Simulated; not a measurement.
# Charge state +2 of C_Mg in MgF2 (P4_2/mnm), part 2 of 2

Aim: the structure, spin and electronic states of C_Mg in MgF2 (P4_2/mnm) with charge +2. The model is a cell of 72 host atoms with 1 Mg taken out and 1 C put in.

Plane-wave PAW DFT, PBEsol; relaxation and single points of a defect supercell at fixed charge in a uniform background.

So far: The starting structure; Geometry, PBEsol.

### 2. Geometry, PBEsol (continued)

Level of this step: plane-wave PAW DFT, PBEsol; relaxation of all atoms of a defect supercell at fixed charge in a uniform background; PAW set soft_1.

Step by step:

| step | energy less that of the first step (eV) | largest force component (eV/Å) |
| --- | --- | --- |
| 1 | 0.0000 | 1.4152 |
| 2 | -1.1720 | 1.2315 |
| 3 | -2.2489 | 0.4259 |
| 4 | -2.5794 | 1.7311 |
| 5 | -3.0400 | 1.9745 |
| 6 | -3.6826 | 1.6322 |
| 7 | -4.0664 | 3.1565 |
| 8 | -4.4068 | 0.5603 |
| 9 | -4.3298 | 1.1040 |
| 10 | -4.4827 | 0.1449 |
| 11 | -4.4930 | 0.0386 |
| 12 | -4.4931 | 0.0288 |
| 13 | -4.4936 | 0.0040 |

Relaxation step 9 was tried and not accepted.

The atoms that moved most (Å, from the sites as typed, ahead of the random displacement, the mean shift of all atoms taken out):

| atom | dx | dy | dz | length |
| --- | --- | --- | --- | --- |
| C68 | 0.241 | 0.240 | 0.460 | 0.572 |
| F71 | -0.245 | -0.247 | 0.155 | 0.381 |
| F34 | 0.221 | -0.093 | -0.279 | 0.367 |
| F54 | -0.093 | 0.219 | -0.278 | 0.366 |
| Mg56 | -0.002 | -0.002 | 0.269 | 0.269 |
| Mg67 | 0.120 | 0.120 | 0.112 | 0.204 |
| Mg61 | 0.103 | 0.103 | -0.134 | 0.197 |
| Mg31 | -0.131 | 0.109 | -0.025 | 0.172 |

The largest force component ends at 0.0040 eV/Å, within the tolerance of 0.02 eV/Å. The energy fell by 4.49 eV, counted from the randomly displaced start.

Neighbours of C68 at the end:

| atom | distance (Å) |
| --- | --- |
| F71 | 1.338 |
| F34 | 1.354 |
| F54 | 1.354 |
| F15 | 2.426 |
| F48 | 2.461 |
| F28 | 2.461 |
| Mg56 | 2.893 |
| F59 | 3.004 |

Among the atoms that came to bonding distance: F34–C68 1.35 Å (from 2.00); F54–C68 1.35 Å (from 2.00); F71–C68 1.34 Å (from 1.99).

### 3. Single point on the relaxed structure

Defect states can disperse in a cell of this size, so the energy is taken again at a 2×2×2 shifted mesh, on the relaxed structure. This run also reports how far each state near the gap is spread, and the spin density at the nuclei.

The sampling is now a 2×2×2 shifted mesh.

The input, qp2_M2.point/input.yaml:

```yaml
crystal:
  checkpoint: "../qp2_M2.relax.run"
  host: checkpoint
total_charge: 2
basis:
  ecutwfc: 420
  xc_grid: 2
hamiltonian:
  xc: pbesol
  pseudopotentials: { kind: paw, paw: { folder: soft_1 }, xc_functional: pbe }
kpoints:
  mp_grid: { grid: [2, 2, 2], shift: [0.5, 0.5, 0.5] }
magnetization:
  spin_polarized: true
  initial_magnetization: 2
  spin_locking: { lock_magnetization: hard }
scf:
  occupations: { method: fermi_dirac, width: 0.01 }
  max_iter: 100
output:
  forces: true
  eigenvalues: true
  charged_corrections:
    epsilon: [2.03, 2.03, 2.06]
    static_epsilon: [5.73, 5.73, 4.84]
    defect_position: [0.5, 0.5, 0.666667]
  eigenstates: { localisation: true }
  populations: true
  efg: {}
checkpoint:
  read: "../qp2_M2.relax.run"
  write: "../qp2_M2.point.run"
  compress: false
  write_wavefunctions: false
  write_every: 100000
```

On the command line:

```
$ dft run input.yaml --threads 4 --pin off --max-ram 15073MiB --backend cpu --events-out ev --progress --plain --runs-dir out
```

Numbers of over 12 decimals in the logs are rounded to 6 here.

Log:

```text
[...]
crystal.checkpoint: the structure is that of <dir>, a `relax` run, at its step 13: its result, under pbesol at a charge of 2 e; 72 atoms read, 0 with a starting moment; crystal.structure_sha256 for this input is
[...]
Crystal: 72 atoms, lattice volume = 791.292 Å³
Basis set: ecut = 420 eV, 15483 PW (Γ), exchange–correlation on 128×128×128 points (8 copies of the dense FFT grid, shifted against one another)
Bands: 357, of which v1, the nominal top of the filled ones, is band 284 counted from 1 (283 counted from 0)
Symmetry: 1 space group operations
[...]
k-points: 4 of 8 (time reversal used)
[...]
Stability of the state it starts from, as read at its close in the collinear treatment: not read negative (Ritz values of 1 − χ₀K, real part plus size of imaginary part, from 0.98 to 1.1, by its mixing steps under no symmetry); [...]
Starting moments: Σ|m| = 2 μB on 72 of 72 sites; this step starts from the density that it was given
[...]
iter 1 solved again at ethr=2.01e-7 eV; its pass at ethr=3.10e-3 eV (dr2=1.14e-3 eV) is discarded
[...]
SCF iter  11: F=-82760.941141 eV  HF=-82760.941141 eV  |F-HF|=6.56e-9  |Δ(HF+E_count)|=   6.72e-9  Δρ=1.03e-6 (↑3.91e-7 ↓1.03e-6)  dr2=1.10e-8  dr2_m=1.75e-9  M=2.000 μB ∫|m|=2.092 μB  ethr=2.79e-12  ⟨swp⟩=2.0  Hψ=5144  notcnv=0
SCF 1 converged in 11 iterations: F = -82760.941141 eV  dr2 = 1.10e-8
[...]
SCF converged after 11 iterations
[...]
Magnetization: 2.0000 μB (285.0000 up, 283.0000 down)
Absolute magnetization: 2.0929 μB (∫|ρ↑−ρ↓|, with the PAW one-centre terms)
[...]
Per-site moments (μB) at R_I (Å): [(-0.000170242, 0.822122), (-5.649868556077781e-5, 0.813585), (0.00231521, 0.797023), [... 69 left out ...]
Free energy (F): -82760.941141 eV
[...]
Internal energy: -82760.940731 eV  (E = F + TS)
E sigma→0 (E₀):  -82760.940936 eV
Entropy (-TS):   -0.000410 eV (-0.006 meV/atom)
Fermi energy:    2.930524 (↑ 6.597219, ↓ 2.115964) eV
[...]
--- Forces (eV/Å), atoms counted from 1 ---
  atom   1  Mg     0.00110323     0.00114192    -0.01371368
  atom   2  Mg     0.00143486     0.00049560     0.00185903
  [... 12 atoms left out ...]
  atom  15  F      0.00171154     0.00161036    -0.00946883
  [... 12 atoms left out ...]
  atom  28  F     -0.00469816    -0.00183246     0.00453417
  [... 4 atoms left out ...]
  atom  33  F      0.00063640    -0.00060501    -0.00482125
  atom  34  F     -0.00177804    -0.00193975    -0.00094499
  [... 13 atoms left out ...]
  atom  48  F     -0.00193989    -0.00447478     0.00504592
  [... 5 atoms left out ...]
  atom  54  F     -0.00153352    -0.00122827    -0.00143204
  [... 1 atom left out ...]
  atom  56  Mg    -0.00019368     0.00146357    -0.00055206
  [... 5 atoms left out ...]
  atom  62  Mg     0.00221021     0.00290851    -0.00676900
  [... 5 atoms left out ...]
  atom  68  C      0.00037334     0.00091083     0.00457352
  [... 2 atoms left out ...]
  atom  71  F      0.00037839     0.00126643    -0.00586505
  [... 1 atom left out ...]
  max |Σ_I F_I| component: 6.03e-5 eV/Å
--- PAW observables at the nuclei: V_zz in 10²¹ V/m², potentials from the cell's mean, atoms counted from 1 ---
  [... 28 lines on atoms farther from the defect left out ...]
  atom  15  F  V_zz =    +4.813877   η = 0.3067   by run symmetry: allowed
            electrostatic potential = -735.585446 V   contact ρ = 3116.922858 e/Å³   contact ρ_s (e/Å³): all electrons +0.288058, valence +0.658773
  [... 24 lines on atoms farther from the defect left out ...]
  atom  28  F  V_zz =    +4.329695   η = 0.9435   by run symmetry: allowed
[...]
atom  33  F  V_zz =    -4.268176   η = 0.4468   by run symmetry: allowed
[...]
atom  34  F  V_zz =   +25.731555   η = 0.1660   by run symmetry: allowed
[...]
atom  48  F  V_zz =    +4.333740   η = 0.9429   by run symmetry: allowed
[...]
atom  54  F  V_zz =   +25.728113   η = 0.1662   by run symmetry: allowed
[...]
atom  56  Mg V_zz =    -1.674819   η = 0.0700   by run symmetry: allowed
[...]
atom  62  Mg V_zz =    +0.207487   η = 0.8496   by run symmetry: allowed
[...]
atom  68  C  V_zz =    -5.153060   η = 0.0402   by run symmetry: allowed
[...]
atom  71  F  V_zz =   +26.290957   η = 0.1381   by run symmetry: allowed
[...]
F Makov-Payne    = n/a  (the rows are of the electrons' constant alone; dft place-levels tells what screens the charge)
[...]
--- Band table (eV; the first three rows and the last of 8) ---
[...]
[... further k-points left out ...]
--- Löwdin populations: 72 sites ---
  site symbol       q [e]    m [muB]
     0     Mg      8.3395    -0.0004
     1     Mg      8.3384    -0.0001
  [... 12 atoms left out ...]
    14      F      7.6177     0.2068
  [... 12 atoms left out ...]
    27      F      7.6386     0.1857
  [... 4 atoms left out ...]
    32      F      7.7661     0.0114
    33      F      7.2195     0.0423
  [... 13 atoms left out ...]
    47      F      7.6385     0.1858
  [... 5 atoms left out ...]
    53      F      7.2196     0.0423
  [... 1 atom left out ...]
    55     Mg      8.3375     0.0085
  [... 5 atoms left out ...]
    61     Mg      8.3364    -0.0013
  [... 5 atoms left out ...]
    67      C      3.1717     0.7353
  [... 2 atoms left out ...]
    70      F      7.2023     0.0454
  [... 1 atom left out ...]
  spilling = 0.004298 (of n_electrons = 568.000000)
```

Wall time 4.1 min (4 threads of Arm Neoverse V1, shared host); peak memory 5.3 GiB; 16 min of CPU time.

Under PBEsol at a 2×2×2 shifted mesh the largest force component on this structure is 0.01 eV/Å.

States next to the filling edge at the first k-point, on the run's own zero (eigenstates.tsv). The participation number counts the atoms that a state is spread over, of 72; bands count from 0.

| spin | band | energy (eV) | occupation | participation | largest share on | share |
| --- | --- | --- | --- | --- | --- | --- |
| down | 277 | 1.826 | 1.00 | 27.3 | F11 | 0.09 |
| down | 278 | 1.896 | 1.00 | 16.5 | F47 | 0.13 |
| down | 279 | 1.901 | 1.00 | 21.3 | F28 | 0.10 |
| down | 280 | 1.957 | 1.00 | 12.6 | F15 | 0.16 |
| down | 281 | 2.013 | 1.00 | 15.7 | F15 | 0.16 |
| down | 282 | 2.039 | 1.00 | 7.3 | F28 | 0.24 |
| down | 283 | 2.182 | 0.00 | 11.8 | F15 | 0.17 |
| down | 284 | 6.035 | 0.00 | 2.6 | C68 | 0.60 |
| down | 285 | 9.552 | 0.00 | 62.7 | Mg56 | 0.03 |
| down | 286 | 10.570 | 0.00 | 42.7 | Mg56 | 0.07 |
| down | 287 | 10.644 | 0.00 | 44.0 | C68 | 0.04 |
| up | 279 | 1.794 | 1.00 | 17.9 | F47 | 0.09 |
| up | 280 | 1.817 | 1.00 | 21.2 | F11 | 0.14 |
| up | 281 | 1.842 | 1.00 | 20.8 | F17 | 0.12 |
| up | 282 | 1.858 | 1.00 | 16.4 | F47 | 0.14 |
| up | 283 | 2.029 | 1.00 | 32.6 | F11 | 0.06 |
| up | 284 | 3.690 | 1.00 | 3.4 | C68 | 0.51 |
| up | 285 | 9.501 | 0.00 | 60.6 | Mg56 | 0.03 |
| up | 286 | 10.503 | 0.00 | 40.1 | Mg56 | 0.06 |
| up | 287 | 10.517 | 0.00 | 27.2 | C68 | 0.12 |
| up | 288 | 10.829 | 0.00 | 46.5 | F71 | 0.06 |
| up | 289 | 11.404 | 0.00 | 14.2 | C68 | 0.23 |

Under PBEsol at the first k-point of a 2×2×2 shifted mesh, the highest filled state is spin up, spread over 3 of 72 atoms, and the lowest empty one, 1.51 eV below it, is spin down, spread over 12 of 72 atoms.

Löwdin populations of the atoms near the centre, and their excess over far atoms of the same element, which can also hold differences between inequivalent host sites (the log counts sites from 0):

| atom | distance from the centre (Å) | electrons | excess |
| --- | --- | --- | --- |
| C68 | 0.57 | 3.172 | - |
| F71 | 1.65 | 7.202 | -0.561 |
| F34 | 1.65 | 7.220 | -0.544 |
| F54 | 1.65 | 7.220 | -0.544 |
| F15 | 2.05 | 7.618 | -0.146 |
| F28 | 2.08 | 7.639 | -0.125 |
| F48 | 2.08 | 7.638 | -0.125 |
| Mg62 | 2.91 | 8.336 | -0.003 |

The largest moments in the atoms' spheres: C68 0.30, F15 0.19, F48 0.17, F28 0.17, F45 0.05, F27 0.05 μB.

Isotropic hyperfine couplings from the contact spin densities (Fermi contact term with core polarisation, no dipolar part), the largest:

| atom | isotope | distance from the centre (Å) | contact spin density (e/Å³) | A (MHz) |
| --- | --- | --- | --- | --- |
| C68 | 13C | 0.57 | 6.76 | 562.8 |
| F71 | 19F | 1.65 | 0.567 | 176.8 |
| F54 | 19F | 1.65 | 0.536 | 167.0 |
| F34 | 19F | 1.65 | 0.535 | 166.9 |
| F15 | 19F | 2.05 | 0.288 | 89.8 |
| F48 | 19F | 2.08 | 0.249 | 77.5 |
| F28 | 19F | 2.08 | 0.248 | 77.4 |
| F59 | 19F | 3.58 | 0.0318 | 9.9 |
| F45 | 19F | 4.69 | 0.0164 | 5.1 |
| F27 | 19F | 4.68 | 0.0164 | 5.1 |

From the caveats of place-levels on the PBEsol run of this state at a 2×2×2 shifted mesh, each cut to its opening words:

- charge +2 (2 μB): it parts from the run at its places by a charge that spreads by about 1.7 Å along one vector (1.6 Å or more is wide), by the spins about the atoms, where the [...]
- charge +2 (2 μB): its alignment with the host at atomic sites is doubtful: the mean over the far sites moves by +0.1324 eV from their farther parts to their nearer, more than [...]
- charge +2 (2 μB): the far atoms show a dipole or second moment of the defect's charge, for which the correction takes or leaves out 0.054 eV: further moments aren't read, and [...]
- charge +2 (2 μB): its displacements don't fall off away from the defect: farther atoms stand 0.032 Å off the host's places
- charge +2 (2 μB): its moments are held at its close (magnetization.spin_locking), by a field of 0.759 eV a Bohr magneton, and its energy and levels are of the state that this [...]

### 4. Results

| Quantity | Value |
| --- | --- |
| charge | +2 |
| total moment | 2.00 μB, locked in the input |
| energy over the lowest state of this charge, uncorrected | 3.84 eV |
| energy gained in the first finished relaxation of this state as set up | 4.49 eV, from the randomly displaced start |
| largest displacement from the ideal sites | 0.57 Å |
| neighbours of C68 | F 1.34, F 1.35, F 1.35, F 2.43, F 2.46, F 2.46 Å |
| correction by place-levels, image charge and alignment (PBEsol) | 1.04 eV |
| move of C68 off its site | 0.57 Å |
| highest filled state at the first k-point | spin up, spread over 3 of 72 atoms |
| lowest empty state at the first k-point | 1.51 eV below it, spin down, spread over 12 of 72 atoms |
| largest moment in an atom's sphere | 0.30 μB on C68 |
| largest contact hyperfine coupling | 563 MHz (13C, C68) |

In words: At charge +2 the cell relaxes by 4.49 eV from its start (a figure that depends in part on that start) in its first finished relaxation; after the last one (PBEsol) atoms stand up to 0.57 Å from the ideal sites; at the first k-point the highest filled state is spread over 3 of 72 atoms and the lowest empty one lies 1.51 eV below it. place-levels (PBEsol) holds charge +2 at 0 μB (lowest) and 2 μB (3.67 eV over the lowest), and puts (+2/+1) at 2.79 eV above the valence top, with a gap of 6.89 eV. Another run of this charge, with another spin or start, lies 3.84 eV lower under PBEsol at a 2×2×2 shifted mesh, so this is not the ground state. The energy fell by 4.494 eV from the randomly displaced start; against the sites as typed, C68 ends farthest off, by 0.57 Å, once the mean shift is taken out. Keep in mind: PBEsol makes the gap too small and tends to spread out bound carriers.

[Logs are printed without paths, hosts, clocks, repeated set-up lines and the standing remarks that a program may print on its own settings, such as how far it seeks lower states.]

[Hosts, paths, dates, database ids (printed as entryN), source tags and the programs' standing remarks are cut or masked in the printed files.]

[A defect's name tells the site on which it was built; relaxed atoms can leave that site.]

[For some hosts the program warned that the k-mesh of the response run may be too coarse for force constants and the static dielectric constant; such warnings are not shown here.]
